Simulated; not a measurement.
## GdCd2: parallel and opposed starts

Aim: find out whether GdCd2 carries moments, and which collinear order costs least.

Calculated with an electronic-structure code; PBE with U = 6 eV on Gd f; plane-wave spin-polarised DFT, collinear, default PAW files, self-consistent single point.

In doubt: warnings of the run leave room for a lower electronic state (steps 3, 4, 5), so energies may not be the lowest and differences between runs may mislead.

## 1. Starting point

The structure is hexagonal, space group P6/mmm (No. 191). Conventional cell: a = 4.965 Å, b = 4.965 Å, c = 3.481 Å, α = 90.00°, β = 90.00°, γ = 120.00°. Gd has 12 Cd at 3.35 Å and 2 Gd at 3.48 Å nearest. Nearest to Cd lie 3 Cd at 2.87 Å and 6 Gd at 3.35 Å. Farther neighbours are not listed.

## 2. Run 1 (ferro +)

The first start has every moment pointing the same way.

input.yaml reads:

```yaml
crystal:
  lattice:
    - [4.9646396048, 0.0, 0.0]
    - [-2.4823198024, 4.2995040184, 0.0]
    - [0.0, 0.0, 3.4808024]
  atoms:
    - { symbol: Gd, position: [0.0, 0.0, 0.0], spin: 7.0 }
    - { symbol: Cd, position: [0.66666667, 0.33333333, 0.5] }
    - { symbol: Cd, position: [0.33333333, 0.66666667, 0.5] }
magnetization:
  spin_polarized: true
kpoints:
  mp_grid: { grid: [9, 9, 11] }
hamiltonian:
  xc: pbe
  hubbard: { sites: [{ species: Gd, l: f, u_eff: 6.0 }] }
scf:
  occupations: { method: fermi_dirac, width: 0.05 }
checkpoint:
  write: ground.run
  compress: false
  write_wavefunctions: false
  write_every: 100000
```

Launch:

```console
dft run input.yaml --threads 4 --pin off --max-ram 8192MiB --backend cpu --events-out ev --progress --plain --runs-dir out
```

Numbers of over 12 decimals in the logs are rounded to 6 here.

Output:

```text
Gd: projections on atomic orbitals take those of the free atom [Kr 4d10] 4f7 5s2 5p6 5d1 6s2, of charge +0.00 (hamiltonian.pseudopotentials.projection_atoms); the dataset's partial waves leave at most 2.5e-4 of an orbital's norm unspanned inside its sphere
Cd: projections on atomic orbitals take those of the free atom [Ar 3d10] 4s2 4p6 4d10 5s2, of charge +0.00 (hamiltonian.pseudopotentials.projection_atoms); the dataset's partial waves leave at most 1.3e-5 of an orbital's norm unspanned inside its sphere
Engine: dft, aarch64-unknown-linux-gnu
Pseudopotentials: kind: paw
Pseudopotential: Gd, paw, valence charge 18, recommended cutoff 420 eV (normal), Gd.paw
Pseudopotential: Cd, paw, valence charge 20, recommended cutoff 420 eV (normal), Cd.paw
Functional definition: PBE
  parameter kappa = 0.804
  parameter beta = 0.066725
  exchange = pbe_x(kappa = kappa, mu = beta*pi^2/3)
  correlation = pbe_c(beta = beta)
Crystal: 3 atoms, lattice volume = 74.299 Å³
Basis set: ecut = 420 eV, 1469 PW (Γ)
Bands: 39, of which v1, the nominal top of the filled ones, is band 29 counted from 1 (28 counted from 0)
Symmetry: 24 space group operations
Space group: P6/mmm (ITA 191), of the structure as read, at distance tolerance 4.2e-5 Å
Magnetic group: BNS 191.233 (UNI 1463), of the structure as read, at distance tolerance 4.2e-5 Å
k-points: 72 of 891
Non-local potential: Gd, projectors of the file, l = 0: 3, l = 1: 2, l = 2: 2, l = 3: 3
Non-local potential: Cd, projectors of the file, l = 0: 3, l = 1: 2, l = 2: 2, l = 3: 1
PAW form: soft (Blöchl's): semilocal exchange-correlation on the pseudo side does not see the compensation charge
PAW one-centre angular grid: Gd, 590 points (default); XC on 64 Gauss nodes
PAW one-centre angular grid: Cd, 590 points (default); XC on 64 Gauss nodes
Initial density: superposition of atomic densities (chi_scale 0.1, normalization cell)
Starting moments: Σ|m| = 7 μB on 1 of 3 sites
Initial wavefunctions: pseudopotential atomic-orbital guess
Functional: x = pbe(κ = 0.804, μ = 0.219515), c = pbe(β = 0.066725)
iter 1 solved again at ethr=2.93e-3 eV; its pass at ethr=3.10e-3 eV (dr2=1.70e0 eV) is discarded
SCF iter   1: F=—  HF=-25841.419290 eV  |F-HF|=—  |Δ(HF+E_count)|=         —  Δρ=3.71e-2 (↑2.14e-2 ↓3.71e-2)  dr2=1.70e0  dr2_m=2.96e-1  M=7.427 μB ∫|m|=7.433 μB  β_m=0.30  ethr=2.93e-3  ⟨swp⟩=1.0  Hψ=25383  notcnv=0
Mixer restart at iter 1: flushing history
preconditioner: auto → Kerker (q_TF=auto, 2.618 Å⁻¹)  [metal: Δε(μ)=0.008 eV  Ē_g=11.643 eV  σ=0.050 eV  W_gap=0.04  n_scr=26 (ndim 8)  ℏωp=27.2 eV  f_vac=0.000  D(μ)=2.83/eV (n_scr^D=26)]
spin=Collinear: Kerker preconditioning applied to the charge; magnetization (m = ρ↑ − ρ↓) channel mixes plain (no charge-response kernel on spin).
SCF iter   2: F=—  HF=-25841.516225 eV  |F-HF|=—  |Δ(HF+E_count)|=   9.69e-2  Δρ=2.99e-2 (↑1.50e-2 ↓2.99e-2)  dr2=8.77e-1  dr2_m=2.12e-1  M=7.507 μB ∫|m|=7.515 μB  β_m=0.60  ethr=2.93e-3  ⟨swp⟩=2.0  Hψ=6529  notcnv=0
SCF iter   3: F=—  HF=-25842.043797 eV  |F-HF|=—  |Δ(HF+E_count)|=   5.28e-1  Δρ=3.38e-3 (↑3.22e-3 ↓3.38e-3)  dr2=3.35e-2  dr2_m=1.73e-3  M=7.677 μB ∫|m|=7.692 μB  β_m=0.67  ethr=1.51e-3  ⟨swp⟩=2.5  Hψ=11875  notcnv=0  defer=174
SCF iter   4: F=—  HF=-25842.027629 eV  |F-HF|=—  |Δ(HF+E_count)|=   1.62e-2  Δρ=2.12e-3 (↑2.12e-3 ↓1.32e-3)  dr2=6.96e-3  dr2_m=9.18e-4  M=7.699 μB ∫|m|=7.714 μB  β_m=0.65  ethr=5.77e-5  ⟨swp⟩=2.8  Hψ=10638  notcnv=0  defer=175
SCF iter   5: F=—  HF=-25842.029602 eV  |F-HF|=—  |Δ(HF+E_count)|=   1.97e-3  Δρ=1.06e-3 (↑1.06e-3 ↓9.27e-4)  dr2=3.24e-3  dr2_m=5.94e-5  M=7.707 μB ∫|m|=7.721 μB  β_m=0.83  ethr=1.20e-5  ⟨swp⟩=2.0  Hψ=9488  notcnv=0  defer=175
SCF iter   6: F=—  HF=-25842.030701 eV  |F-HF|=—  |Δ(HF+E_count)|=   1.10e-3  Δρ=2.68e-4 (↑2.68e-4 ↓2.50e-4)  dr2=2.75e-4  dr2_m=1.54e-6  M=7.718 μB ∫|m|=7.732 μB  β_m=0.91  ethr=5.59e-6  ⟨swp⟩=2.0  Hψ=9008  notcnv=0  defer=175
SCF iter   7: F=—  HF=-25842.030671 eV  |F-HF|=—  |Δ(HF+E_count)|=   2.93e-5  Δρ=1.16e-4 (↑4.31e-5 ↓1.16e-4)  dr2=1.91e-5  dr2_m=2.18e-6  M=7.719 μB ∫|m|=7.733 μB  β_m=0.96  ethr=4.75e-7  ⟨swp⟩=2.1  Hψ=8326  notcnv=0  defer=174
SCF iter   8: F=—  HF=-25842.030680 eV  |F-HF|=—  |Δ(HF+E_count)|=   8.95e-6  Δρ=3.49e-5 (↑2.18e-5 ↓3.49e-5)  dr2=1.60e-6  dr2_m=1.83e-7  M=7.718 μB ∫|m|=7.732 μB  β_m=0.96  ethr=3.30e-8  ⟨swp⟩=2.0  Hψ=8752  notcnv=0  defer=174
SCF iter   9: F=—  HF=-25842.030681 eV  |F-HF|=—  |Δ(HF+E_count)|=   9.56e-7  Δρ=8.27e-6 (↑8.27e-6 ↓7.00e-6)  dr2=2.02e-8  dr2_m=3.33e-8  M=7.717 μB ∫|m|=7.731 μB  β_m=0.98  ethr=2.76e-9  ⟨swp⟩=2.0  Hψ=8934  notcnv=0  defer=174
SCF iter  10: F=-25842.030682 eV  HF=-25842.030682 eV  |F-HF|=1.85e-9  |Δ(HF+E_count)|=   2.01e-7  Δρ=2.30e-6 (↑2.30e-6 ↓1.88e-6)  dr2=6.96e-9  dr2_m=1.95e-9  M=7.717 μB ∫|m|=7.731 μB  ethr=3.48e-11  ⟨swp⟩=1.8  Hψ=16826  notcnv=0
SCF 1 converged in 10 iterations: F = -25842.030682 eV  dr2 = 6.96e-9
  greatest PAW one-centre occupation: 1.000 electrons in one spin orbital (limit 2), on the Cd atom at site 2 (counted from 0), in its partial waves of l = 0
SCF converged after 10 iterations
Magnetization: 7.7169 μB (32.8584 up, 25.1416 down)
Absolute magnetization: 7.7319 μB (∫|ρ↑−ρ↓|, with the PAW one-centre terms)
Spin contamination: 0.0200 ħ² per cell (⟨S²⟩ above its minimum at these occupations)
Per-site moments (μB) at R_I (Å): [(7.342488, 1.383252), (0.012989, 1.182364), (0.012989, 1.182364)]
Free energy (F): -25842.030682 eV
Harris-Foulkes:  -25842.030682 eV  (|F-HF|=1.85e-9)
Internal energy: -25842.013728 eV  (E = F + TS)
E sigma→0 (E₀):  -25842.022205 eV
Entropy (-TS):   -0.016954 eV (-5.651 meV/atom)
Fermi energy:    13.869360 eV
--- Per-component energies (eV) ---
  E_band       = -839.750313
  E_kinetic    = 1414.485994
  E_local      = -8191.588958  (includes V_loc(G=0)·N_el)
  E_nonlocal   = 346.507504
  E_hartree    = 3742.579462
  E_xc         = -589.866371
  E_vxc        = -700.354545  (∫ρ·V_xc dr)
  E_hubbard    = 0.043487  (on-site DFT+U / exact-exchange correction)
  E_vhub       = -20.944136  (the Hubbard potential's part of the band-sum identity)
  E_paw        = -14608.622106  (= ΣΔE_a)
  E_vpaw       = -1173.015858  (= ΣTr[D̂ρ^β])
  E_aug_tail   = 0.000027  (compensation charges beyond the density's cutoff)
  E_ewald      = -7955.552767
  E_smearing   = -0.016954  (= −TS)
  E_closure    = 0.000000  (closes the sum)
  Σ components = -25842.030682   (vs F -25842.030682, Δ=0.00e0)
Occupation matrices written to <dir>
```

Wall time 8.6 s (4 threads of Arm Neoverse V2, shared host); peak memory 0.67 GiB.

Reading the cycles: dr2 is the Hartree energy of the density residual (eV), the measure of convergence; HF is the Harris–Foulkes estimate of the energy, which meets the free energy F at convergence.

Site moment by atom:

```
atom  site moment (μB)
 Gd1              7.34
 Cd2              0.01
 Cd3              0.01
```

The run ends ferromagnetic, with moments up to 7.34 μB.

## 3. Order 2, typed as antiferro q=(0,0,1/2) +−

Wavevectors q are in fractions of the reciprocal vectors of the first cell as typed.

Opposed moments come next.

The cell is doubled to 6 atoms to hold this order.

input.yaml, the sections that differ from step 2:

```yaml
crystal:
  lattice:
    - [4.9646396048, 0.0, 0.0]
    - [-2.4823198024, 4.2995040184, 0.0]
    - [0.0, 0.0, 6.9616048]
  atoms:
    - { symbol: Gd, position: [0.0, 0.0, 0.0], spin: 7.0 }
    - { symbol: Gd, position: [0.0, 0.0, 0.5], spin: -7.0 }
    - { symbol: Cd, position: [0.66666667, 0.33333333, 0.25] }
    - { symbol: Cd, position: [0.66666667, 0.33333333, 0.75] }
    - { symbol: Cd, position: [0.33333333, 0.66666667, 0.25] }
    - { symbol: Cd, position: [0.33333333, 0.66666667, 0.75] }
kpoints:
  mp_grid: { grid: [9, 9, 6] }
# magnetization, hamiltonian, scf, checkpoint: as in step 2
```

Output:

```text
[...]
Crystal: 6 atoms, lattice volume = 148.599 Å³
Basis set: ecut = 420 eV, 2909 PW (Γ)
Bands: 78, of which v1, the nominal top of the filled ones, is band 58 counted from 1 (57 counted from 0)
[... 1 set-up line as in the run before ...]
[...]
k-points: 48 of 486
[...]
Starting moments: Σ|m| = 14 μB on 2 of 6 sites
Starting magnetic order: antiferromagnet; a translation exchanges its spin sublattices: spin-degenerate at every k-point
[...]
SCF iter  10: F=-51683.958575 eV  HF=-51683.958575 eV  |F-HF|=4.66e-10  |Δ(HF+E_count)|=   1.94e-8  Δρ=7.27e-7 (↑7.27e-7 ↓7.27e-7)  dr2=3.50e-9  dr2_m=4.44e-11  M=0.000 μB ∫|m|=14.722 μB  ethr=4.13e-11  ⟨swp⟩=2.5  Hψ=11171  notcnv=0
SCF 1 converged in 10 iterations: F = -51683.958575 eV  dr2 = 3.50e-9
[...]
WARN: an SCF from ferromagnetic starting moments (-7.00, -7.00, 0.00, 0.00, 0.00, 0.00 Bohr magnetons, atom by atom) was not made, by what the run has read of turns of its moments that order reads lower: the deck asks for what bars it, or types moments that do (magnetization.spin_polarized, in the input reference, names some of the keys), or the run goes by scf.lower_state_search: light, the default, which as a rule tries one only behind a close that has lost an order of both signs, or on which an open d or half-filled 4f shell of a PAW file has lost a moment that was set nearer to Hund's than to what is left; [rest of the remark cut]
SCF converged after 10 iterations
Magnetization: 0.0000 μB (58.0000 up, 58.0000 down)
Absolute magnetization: 14.7305 μB (∫|ρ↑−ρ↓|, with the PAW one-centre terms)
[...]
Per-site moments (μB) at R_I (Å): [(7.194195, 1.383252), (-7.194195, 1.383252), (4.3053807801317866e-16, 1.182364), (1.1856947931547945e-16, 1.182364), (6.635089972071262e-16, 1.182364), (1.1703274955560773e-16, 1.182364)]
Free energy (F): -51683.958575 eV
[...]
Internal energy: -51683.920856 eV  (E = F + TS)
E sigma→0 (E₀):  -51683.939716 eV
Entropy (-TS):   -0.037719 eV (-6.287 meV/atom)
Fermi energy:    13.917145 eV
[...]
Occupation matrices written to <dir>
```

The job ended after 17 s (4 threads; peak memory 1.2 GiB).

Site moment by atom:

```
atom  site moment (μB)
 Gd1              7.19
 Gd2             -7.19
 Cd3              0.00
 Cd4              0.00
 Cd5              0.00
 Cd6              0.00
```

The run ends antiferromagnetic, with moments up to 7.19 μB, 17.1 meV an atom above the first run in free energy.

## 4. Start 3: antiferro q=(0,1/2,0) +−

The density is converged from the given moments; the state reached depends on that start.

The cell is doubled to 6 atoms to hold this order.

This run holds the same structure in another cell (b 4.965 → 9.929 Å, c 6.962 → 3.481 Å).

input.yaml, the sections that differ from step 3:

```yaml
crystal:
  lattice:
    - [4.9646396048, 0.0, 0.0]
    - [-4.9646396048, 8.5990080368, 0.0]
    - [0.0, 0.0, 3.4808024]
  atoms:
    - { symbol: Gd, position: [0.0, 0.0, 0.0], spin: 7.0 }
    - { symbol: Gd, position: [0.0, 0.5, 0.0], spin: -7.0 }
    - { symbol: Cd, position: [0.66666667, 0.166666665, 0.5] }
    - { symbol: Cd, position: [0.66666667, 0.666666665, 0.5] }
    - { symbol: Cd, position: [0.33333333, 0.333333335, 0.5] }
    - { symbol: Cd, position: [0.33333333, 0.833333335, 0.5] }
kpoints:
  mp_grid: { grid: [9, 9, 11] }
# magnetization, hamiltonian, scf, checkpoint: as in step 3
```

Output:

```text
[...]
Crystal: 6 atoms, lattice volume = 148.599 Å³
Basis set: ecut = 420 eV, 2919 PW (Γ)
Bands: 78, of which v1, the nominal top of the filled ones, is band 58 counted from 1 (57 counted from 0)
Symmetry: 8 space group operations
[...]
k-points: 150 of 891
[...]
Starting moments: Σ|m| = 14 μB on 2 of 6 sites
[...]
Per-site moments (μB) at R_I (Å): [(7.325900, 1.383252), (-7.325900, 1.383252), (0.0040767, 1.182364), (-0.0040767, 1.182364), (-0.0040767, 1.182364), (0.0040767, 1.182364)]
Free energy (F): -51684.034251 eV
[...]
Internal energy: -51683.992591 eV  (E = F + TS)
E sigma→0 (E₀):  -51684.013421 eV
Entropy (-TS):   -0.041660 eV (-6.943 meV/atom)
Fermi energy:    13.871856 eV
[...]
Occupation matrices written to <dir>
[key lines of the parts left out:]
SCF converged after 10 iterations
Magnetization: 0.0000 μB (58.0000 up, 58.0000 down)
```

Wall time 52 s (4 threads); peak memory 2.6 GiB.

Site moment by atom:

```
atom  site moment (μB)
 Gd1              7.33
 Gd2             -7.33
 Cd3              0.00
 Cd4              0.00
 Cd5              0.00
 Cd6              0.00
```

The run ends antiferromagnetic, with moments up to 7.33 μB, 4.52 meV an atom above the first run in free energy.

## 5. Order 4, typed as antiferro q=(0,1/2,1/2) +−

The density is converged from the given moments; the state reached depends on that start.

The cell is doubled to 6 atoms to hold this order.

This run holds the same structure in another cell (c 3.481 → 6.063 Å, α 90.0 → 35.0°, β 90.0 → 114.2°).

input.yaml, the sections that differ from step 4:

```yaml
crystal:
  lattice:
    - [4.9646396048, 0.0, 0.0]
    - [-4.9646396048, 8.5990080368, 0.0]
    - [-2.4823198024, 4.2995040184, 3.4808024]
  atoms:
    - { symbol: Gd, position: [0.0, 0.0, 0.0], spin: 7.0 }
    - { symbol: Gd, position: [0.0, 0.5, 0.0], spin: -7.0 }
    - { symbol: Cd, position: [0.66666667, 0.916666665, 0.5] }
    - { symbol: Cd, position: [0.66666667, 0.416666665, 0.5] }
    - { symbol: Cd, position: [0.33333333, 0.083333335, 0.5] }
    - { symbol: Cd, position: [0.33333333, 0.583333335, 0.5] }
kpoints:
  mp_grid: { grid: [11, 11, 11] }
# magnetization, hamiltonian, scf, checkpoint: as in step 4
```

Output:

```text
[...]
Crystal: 6 atoms, lattice volume = 148.599 Å³
Basis set: ecut = 420 eV, 2917 PW (Γ)
Bands: 78, of which v1, the nominal top of the filled ones, is band 58 counted from 1 (57 counted from 0)
[... 1 set-up line as in the run before ...]
[...]
k-points: 216 of 1331
[...]
Starting moments: Σ|m| = 14 μB on 2 of 6 sites
[...]
Per-site moments (μB) at R_I (Å): [(7.218901, 1.383252), (-7.218901, 1.383252), (3.3708591460771827e-16, 1.182364), (-3.380534398824291e-16, 1.182364), (8.216933475721736e-16, 1.182364), (-7.274328344421405e-16, 1.182364)]
Free energy (F): -51683.972717 eV
[...]
Internal energy: -51683.933958 eV  (E = F + TS)
E sigma→0 (E₀):  -51683.953337 eV
Entropy (-TS):   -0.038759 eV (-6.460 meV/atom)
Fermi energy:    13.897018 eV
[...]
Occupation matrices written to <dir>
[key lines of the parts left out:]
SCF converged after 10 iterations
Magnetization: 0.0000 μB (58.0000 up, 58.0000 down)
```

It took 72 s on 4 threads; peak memory 3.5 GiB; 4.7 min of CPU time.

The run ends antiferromagnetic, with moments up to 7.22 μB, 14.8 meV an atom above the first run in free energy.

## 6. Ranking

Lowest of the starts tried; no proof of the ground state. Ranking, by row:

```
               typed order        final state  order kept  energy over the lowest (meV an atom)  energy (meV a magnetic atom)  largest moment (μB)  net moment (μB a cell)  atoms
                   ferro +      ferromagnetic         yes                                     0                             0                7.342                   7.717      3
  antiferro q=(0,1/2,0) +-  antiferromagnetic         yes                                 4.519                         13.56                7.326                       0      6
antiferro q=(0,1/2,1/2) +-  antiferromagnetic         yes                                 14.77                         44.32                7.219                       0      6
  antiferro q=(0,0,1/2) +-  antiferromagnetic         yes                                 17.13                         51.39                7.194                       0      6
```

## 7. Against a Heisenberg model

Couplings from a run on the lowest state (constrained moments), the nearest shells, then any above a tenth of the largest J:

```
 pair  distance (Å)  mean J (meV)  range within the shell (meV)
Gd–Gd          3.48          8.24                             0
Gd–Gd          4.96         0.496                             0
Gd–Gd          6.06         0.582                             0
Gd–Gd          6.96        -0.688                             0
Gd–Gd          8.55         0.149                             0
Gd–Gd          8.60        -0.389                             0
Gd–Gd          9.28        0.0780                             0
Gd–Gd          9.93        -0.239                             0
```

With E = −Σ J e·e over ordered pairs, summed pair by pair out to 11.06 Å, the orders cost (meV a magnetic atom):

```
               typed order  self-consistent  from the couplings
                   ferro +              0.0                 0.0
  antiferro q=(0,1/2,0) +-             13.6                14.2
antiferro q=(0,1/2,1/2) +-             44.3                36.9
  antiferro q=(0,0,1/2) +-             51.4                43.9
```

## 8. Results

- lowest state found: ferromagnetic (typed ferro +)
- largest site moment in that state: 7.34 μB
- net moment a cell in that state: 7.72 μB
- next state: antiferromagnetic, 13.6 meV a magnetic atom higher

What this shows: Of the runs that finished, the ferromagnetic state from the start «ferro +» lies lowest, with moments up to 7.34 μB, 14 meV a magnetic atom below the next, an antiferromagnetic state. The moments on Gd change by no more than 3 % between the orders, so they keep their size. A coupling run on the lowest state with moments reads a negative rotation (-0.27 meV a cell at q = (0.00, 0.11, 0.00) of its cell, a point of a coarse mesh), so another order, collinear or not, may lie lower; for orders in the ranking the self-consistent energies outweigh this reading. The couplings rank the orders as the self-consistent runs do; the largest miss is 7.50 meV, on an order at 51.4 meV.

To bear in mind: The k meshes of the cells are not all equivalent, which blurs small differences. Only free energies at a smearing of 0.05 eV are compared; with states at the Fermi level the differences shift at zero width. Only 4 distinct collinear end states were compared; further patterns, canted and longer-period orders are not in the ranking. The cell is a computed entry of a database, at its computed volume; whether it is the phase that this substance takes at low temperature was not checked, so the results belong to this structure alone. The 4f shell is half filled, so it carries no orbital moment to first order.

[Logs and program files are shortened in this print: banners, set-up blocks, solver, clock and traceback lines can be left out without a mark of their own.]

[Logs are printed without paths, hosts, clocks, repeated set-up lines and the standing remarks that a program may print on its own settings, such as how far it seeks lower states.]

[Hosts, paths, dates, database ids (printed as entryN), source tags and the programs' standing remarks are cut or masked in the printed files.]

[Where a cell is said to come from a database of computed structures, the database is the Materials Project.]
